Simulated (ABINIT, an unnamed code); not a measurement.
Planning a run of ABINIT 10.8.3 on Al3BC (P6_3/mmc). The input:

```
acell 3*1.0 Angstrom
rprim 
  3.481176662135 0.000000000017 0.000000000000
  -1.740588331082 3.014787424462 0.000000000000
  0.000000000000 0.000000000000 11.468372060000
ntypat 3
znucl 13 5 6
natom 10
typat 1 1 1 1 1 1 2 2 3 3
xred 
  0.666666666667 0.333333333333 0.924244960000
  0.333333333333 0.666666666667 0.075755040000
  0.333333333333 0.666666666667 0.424244960000
  0.666666666667 0.333333333333 0.575755040000
  0.000000000000 0.000000000000 0.750000000000
  0.000000000000 0.000000000000 0.250000000000
  0.000000000000 0.000000000000 0.000000000000
  0.000000000000 0.000000000000 0.500000000000
  0.333333333333 0.666666666667 0.250000000000
  0.666666666667 0.333333333333 0.750000000000
pp_dirpath "pseudos"
pseudos "Al.upf, B.upf, C.upf"
ecut 37
ngkpt 6 6 2
nshiftk 1
shiftk 0 0 0
kptopt 1
chksymbreak 0
nband 25
occopt 1
tolvrs 1e-10
nstep 60
prtwf 0
optforces 0
optstress 0
indata_prefix "in"
outdata_prefix "out"
tmpdata_prefix "tmp"
```

```sh
OMP_NUM_THREADS=1 mpirun -n 4 abinit run.abi > log
```

How long will it take on 4 MPI ranks of Arm Neoverse V1, shared host, and how much memory?

It took 40 s; on shared hardware allow 20 s to 80 s. Peak host memory was 0.47 GiB.

[Paths, hosts, dates, memory and timing lines, banners, echoed tables and standing remarks are left out of the program output.]

[Logs are printed without paths, hosts, clocks, repeated set-up lines and the standing remarks that a program may print on its own settings, such as how far it seeks lower states.]

[Runs of the session that timed out or met a known fault of the program may be left out.]

[Hosts, paths, dates, database ids (printed as entryN), source tags and the programs' standing remarks are cut or masked in the printed files.]

[G0W0 gaps are taken among the corrected bands and points alone; a level outside them can change the order at an edge.]

[Where the unnamed code stands beside ABINIT at settings called matched, ABINIT's density can come from a denser mesh and the files from another edition; pairs whose starting gaps differed by over 0.03 eV were left out, so agreement reads better than it is.]
